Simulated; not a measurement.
# V_Ga in GaN (P6_3mc), charge −1, part 2 of 2

Wanted: the geometry of V_Ga at charge −1 in GaN (P6_3mc), and the states that it brings. We take a cell of 72 host atoms with 1 Ga taken out.

Plane-wave PAW DFT, r2SCAN and HSE06; relaxation and single points of a defect supercell at fixed charge in a uniform background.

So far. Step 3 (Levels and charges at this geometry): Under r2SCAN at the first k-point of a 2×2×2 shifted mesh, the highest filled state is spin down, spread over 5 of 71 atoms, and the lowest empty one, 0.51 eV above it, is spin down, spread over 4 of 71 atoms.

## 4. Relaxation, HSE06

Level of this step: plane-wave PAW DFT, HSE06; relaxation of all atoms of a supercell at fixed charge in a uniform background; PAW set soft_1.

A change of functional changes the forces, most of all where a carrier localises, so the structure is relaxed again under HSE06.

The sampling is now one point at (¼, ¼, ¼).

Contents of qm1_M2.hrelax/input.yaml:

```yaml
crystal:
  checkpoint: "../qm1_M2.relax.run"
  host: checkpoint
total_charge: -1
basis:
  ecutwfc: 420
  xc_grid: 2
hamiltonian:
  xc: hse06
  pseudopotentials: { kind: paw, paw: { folder: soft_1 } }
kpoints:
  mp_grid: { grid: [1, 1, 1], shift: [0.25, 0.25, 0.25] }
magnetization:
  spin_polarized: true
  initial_magnetization: 2
  spin_locking: { lock_magnetization: hard }
scf:
  occupations: { method: fixed }
  max_iter: 80
output:
  forces: true
  charged_corrections:
    epsilon: [5.83, 5.83, 6.02]
    static_epsilon: [10.1, 10.1, 11.19]
    defect_position: [0.444444, 0.555556, 0.499553]
relax:
  f_tol: 0.03
  max_steps: 40
  escape_saddle: false
checkpoint:
  write: "../qm1_M2.hrelax.run"
  compress: false
  write_wavefunctions: true
  write_every: 100000
```

On the command line:

```sh
dft run input.yaml --threads 32 --pin off --max-ram 84787MiB --backend cuda --events-out ev --progress --plain --runs-dir out --max-vram 78GiB
```

Numbers of over 12 decimals in the logs are rounded to 6 here.

Output:

```text
[...]
Warning: kpoints.mp_grid.shift: disabling space-group detection — at a shift other than 0 and half a step a hybrid functional's run that is held to the crystal's symmetry can end above its lowest state, and by default nothing tells of it, so the full k-mesh [...]
[...]
exact exchange: scf.exx.singularity resolves to wigner_seitz, which cuts the screened interaction at the faces of the exchange supercell's Wigner-Seitz cell, so that each pair interacts once, at the shortest of its separations (the periodic images that this [...]
[...]
davidson cushion auto → on  (no smearing: the cushion is to keep the highest requested band from converging to the state above it; pin scf.eigensolver.cushion to override)
[...]
Crystal: 71 atoms, lattice volume = 818.845 Å³
Basis set: ecut = 420 eV, 15995 PW (Γ), exchange–correlation on 128×128×144 points (8 copies of the dense FFT grid, shifted against one another)
[...]
Free energy (F): -146263.304815 eV
Frozen-core exchange: fock
[...]
Internal energy: -146263.304815 eV  (E = F + TS)
E sigma→0 (E₀):  -146263.304815 eV
Fermi energy:    9.123063 (↑ 8.746725, ↓ 9.123063) eV
[...]
--- Forces (eV/Å), atoms counted from 1 ---
  atom   1  Ga     0.00075032    -0.00063838    -0.00080854
  atom   2  Ga     0.00246895     0.00134060     0.00253124
  [... 4 atoms left out ...]
  [... 65 more lines of this table ...]
  max |Σ_I F_I| component: 6.62e-4 eV/Å
[...]
--- Band table (eV) ---
[...]
guard bands above this table: 36 of the run's 390 bands. The solve was not asked for them (output.publish_guard_bands: true or output.eigenvalues: true publishes all)
--- Relaxed structure (6 steps of the walk, 5 accepted, 0 SCFs on fresh bases) ---
  F+E_penalty+E_count = -146263.30481482 eV   max|allowed force component| = 3.513e-3 eV/Å
  atoms:
    - { symbol: Ga, position: [0.221575, 0.111388, 0.249072], spin: 0.0 }
    - { symbol: Ga, position: [0.112412, 0.226935, 0.497469], spin: 0.0 }
    [... 4 atoms left out ...]
  [... 65 more lines of this table ...]
[key lines of the parts left out:]
Magnetization: 2.0000 μB (319.0000 up, 317.0000 down)
```

Elapsed: 58 s, on 1 × NVIDIA GB200 with 32 threads of Arm Neoverse V2, shared host; peak memory 2.8 GiB; 4.2 min of CPU time.

Relaxation path:

| step | energy less that of the first step (eV) | largest force component (eV/Å) |
| --- | --- | --- |
| 1 | 0.0000 | 0.3730 |
| 2 | -0.0323 | 0.2772 |
| 3 | 0.0046 | 0.5060 |
| 4 | -0.0587 | 0.0647 |
| 5 | -0.0592 | 0.0460 |
| 6 | -0.0597 | 0.0035 |

Relaxation step 3 was tried and not accepted.

The atoms that moved most (Å):

| atom | dx | dy | dz | length |
| --- | --- | --- | --- | --- |
| N39 | 0.000 | -0.002 | 0.056 | 0.056 |
| N11 | 0.040 | 0.020 | 0.015 | 0.047 |
| N42 | 0.003 | -0.045 | 0.013 | 0.047 |
| Ga36 | 0.025 | -0.015 | 0.018 | 0.035 |
| Ga13 | -0.028 | -0.015 | 0.007 | 0.033 |
| N34 | 0.024 | -0.014 | -0.016 | 0.032 |
| Ga33 | -0.005 | 0.003 | -0.032 | 0.032 |
| Ga44 | -0.002 | 0.030 | 0.006 | 0.031 |

The largest force component ends at 0.0035 eV/Å, within the tolerance of 0.03 eV/Å. The energy fell by 0.06 eV.

The atoms nearest to the centre after the run:

| atom | distance (Å) |
| --- | --- |
| N42 | 2.043 |
| N11 | 2.046 |
| N34 | 2.155 |
| N39 | 2.189 |
| Ga40 | 3.121 |
| Ga9 | 3.123 |
| Ga41 | 3.134 |
| Ga10 | 3.136 |
| Ga65 | 3.152 |
| Ga2 | 3.155 |
| Ga44 | 3.184 |
| Ga13 | 3.185 |
| Ga57 | 3.188 |
| Ga26 | 3.190 |
| Ga36 | 3.193 |
| Ga33 | 3.194 |

## 5. Single point

This run also reports how far each state near the gap is spread, and the spin density at the nuclei.

Contents of qm1_M2.hyb/input.yaml:

```yaml
crystal:
  checkpoint: "../qm1_M2.hrelax.run"
  host: checkpoint
total_charge: -1
basis:
  ecutwfc: 420
  xc_grid: 2
hamiltonian:
  xc: hse06
  pseudopotentials: { kind: paw, paw: { folder: soft_1 } }
kpoints:
  mp_grid: { grid: [1, 1, 1], shift: [0.25, 0.25, 0.25] }
magnetization:
  spin_polarized: true
  initial_magnetization: 2
  spin_locking: { lock_magnetization: hard }
scf:
  occupations: { method: fermi_dirac, width: 0.01 }
  max_iter: 80
output:
  forces: true
  charged_corrections:
    epsilon: [5.83, 5.83, 6.02]
    static_epsilon: [10.1, 10.1, 11.19]
    defect_position: [0.444444, 0.555556, 0.499553]
  eigenvalues: true
  eigenstates: { localisation: true }
  efg: {}
checkpoint:
  read: "../qm1_M2.hrelax.run"
  write: "../qm1_M2.hyb.run"
  compress: false
  write_wavefunctions: false
  write_every: 100000
```

Output:

```text
[...]
Warning: checkpoint.read: spin seed differs: saved <digest>, current <digest>; [...]
Warning: checkpoint.read: where the exact-exchange loop starts from the saved orbitals it accepts no state on its first cycle, because this run fills its levels by another recipe than the state's run did (scf.occupations, or the total moment that [...]
[...]
Crystal: 71 atoms, lattice volume = 818.845 Å³
Basis set: ecut = 420 eV, 15995 PW (Γ), exchange–correlation on 128×128×144 points (8 copies of the dense FFT grid, shifted against one another)
Bands: 390, of which v1, the nominal top of the filled ones, is band 318 counted from 1 (317 counted from 0)
Symmetry: 1 space group operations
k-points: 1
[...]
SCF 1 converged in 7 iterations: F = -146263.304815 eV  dr2 = 9.93e-9
[...]
hybrid outer 1: dexx = +3.849e-9 eV, tail = 3.56e-8 eV
[...]
Per-site moments (μB) at R_I (Å): [(2.1179815541177713e-5, 0.800167), (-0.000328998, 0.767685), (0.000491045, 0.794369), [... 6 left out ...]
Free energy (F): -146263.304815 eV
Frozen-core exchange: fock
[...]
Internal energy: -146263.304815 eV  (E = F + TS)
E sigma→0 (E₀):  -146263.304815 eV
Fermi energy:    9.789507 (↑ 11.036468, ↓ 9.789507) eV
[...]
--- Forces (eV/Å), atoms counted from 1 ---
  atom   1  Ga     0.00073645    -0.00065552    -0.00065961
  atom   2  Ga     0.00236697     0.00098199     0.00256511
  [... 4 atoms left out ...]
  [... 65 more lines of this table ...]
  max |Σ_I F_I| component: 6.22e-5 eV/Å
[...]
atom   2  Ga V_zz =    -6.341104   η = 0.4992   by run symmetry: not_imposed
            electrostatic potential = -4135.626090 V   contact ρ = 191287.266849 e/Å³   contact ρ_s (e/Å³): all electrons -0.184125, valence -0.180819
  [...]
--- Band table (eV) ---
[...]
[key lines of the parts left out:]
Magnetization: 2.0000 μB (319.0000 up, 317.0000 down)
```

Elapsed: 16 s, on 1 × NVIDIA GB200 with 32 threads; peak memory 2.8 GiB; 2.9 min of CPU time.

Under HSE06 at one point at (¼, ¼, ¼), the highest filled state is spin down, spread over 4 of 71 atoms, and the lowest empty one, 1.33 eV above it, is spin down, spread over 4 of 71 atoms.

The largest moments in the atoms' spheres: N39 0.60, N34 0.56, N42 0.10, N11 0.09, N27 0.05, N58 0.05 μB.

Contact couplings A = (2/3) μ0 ge μB gN μN ρs / (2S h), for each element's most abundant magnetic isotope:

| atom | isotope | distance from the centre (Å) | contact spin density (e/Å³) | A (MHz) |
| --- | --- | --- | --- | --- |
| Ga26 | 69Ga | 3.19 | -0.768 | -61.2 |
| Ga57 | 69Ga | 3.19 | -0.762 | -60.7 |
| Ga44 | 69Ga | 3.18 | -0.630 | -50.3 |
| Ga36 | 69Ga | 3.19 | -0.628 | -50.1 |
| Ga13 | 69Ga | 3.18 | -0.628 | -50.0 |

From the caveats of place-levels on the HSE06 run of this state at one point at (¼, ¼, ¼), each cut to its opening words:

- charge −1 (2 μB): how wide its charge is, is not read beside other atoms or cores, and a band state would take no correction
- charge −1 (2 μB): flagged: gap may close across zone
- charge −1 (2 μB): flagged: stability check not made

## 6. What came out

- charge: −1
- total moment: 2.00 μB, locked in the input
- energy gained in the first finished relaxation of this state as set up: 2.26 eV, from the randomly displaced start
- largest displacement from the ideal sites (HSE06): 0.24 Å, counted against the far atoms
- atoms nearest to the centre (HSE06): N 2.04, N 2.05, N 2.15, N 2.19, Ga 3.12, Ga 3.12, Ga 3.13, Ga 3.14, Ga 3.15, Ga 3.15 Å
- correction by place-levels, image charge and alignment (HSE06): 0.53 eV
- highest filled state at the first k-point (r2SCAN, 2×2×2 shifted mesh): spin down, spread over 5 of 71 atoms
- lowest empty state at the first k-point (r2SCAN, 2×2×2 shifted mesh): 0.51 eV above it, spin down, spread over 4 of 71 atoms
- largest moment in an atom's sphere (r2SCAN, 2×2×2 shifted mesh): 0.40 μB on N34, 2.1 Å from the centre
- highest filled state at the first k-point (HSE06, one point at (¼, ¼, ¼)): spin down, spread over 4 of 71 atoms
- lowest empty state at the first k-point (HSE06, one point at (¼, ¼, ¼)): 1.33 eV above it, spin down, spread over 4 of 71 atoms
- largest moment in an atom's sphere (HSE06, one point at (¼, ¼, ¼)): 0.60 μB on N39, 2.2 Å from the centre; 1 other comes within a tenth of that
- largest contact hyperfine coupling (HSE06, one point at (¼, ¼, ¼)): -61 MHz (69Ga, Ga26)

In words: At charge −1 the cell relaxes by 2.26 eV from its start (a figure that depends in part on that start) in its first finished relaxation; after the last one (HSE06) atoms stand up to 0.24 Å from the ideal sites; at the first k-point (r2SCAN, 2×2×2 shifted mesh) the highest filled state is spread over 5 of 71 atoms and the lowest empty one lies 0.51 eV above it. place-levels (HSE06) holds charge −1 at 2 μB (lowest) and 0 μB (1.02 eV over the lowest), and puts (0/−1) at 1.33 eV and (−1/−2) at 1.84 eV above the valence top, with a gap of 3.20 eV. The energy fell by 2.264 eV from the randomly displaced start; against the sites as typed, N39 ends farthest off, by 0.18 Å, once the mean shift is taken out. Under r2SCAN at a 2×2×2 shifted mesh the largest force component on this structure is 0.36 eV/Å, so it isn't at rest in these settings. Under HSE06, from the first step to the last the energy fell by 0.060 eV, and the largest move was 0.06 Å (N39). Judged within 0.08 Å, the space group went from P3m1 to Cm. What this leaves open (HSE06 results): one k-point off the zone centre stands for the whole zone.

[Logs are printed without paths, hosts, clocks, repeated set-up lines and the standing remarks that a program may print on its own settings, such as how far it seeks lower states.]

[Hosts, paths, dates, database ids (printed as entryN), source tags and the programs' standing remarks are cut or masked in the printed files.]

[A defect's name tells the site on which it was built; relaxed atoms can leave that site.]

[For some hosts the program warned that the k-mesh of the response run may be too coarse for force constants and the static dielectric constant; such warnings are not shown here.]
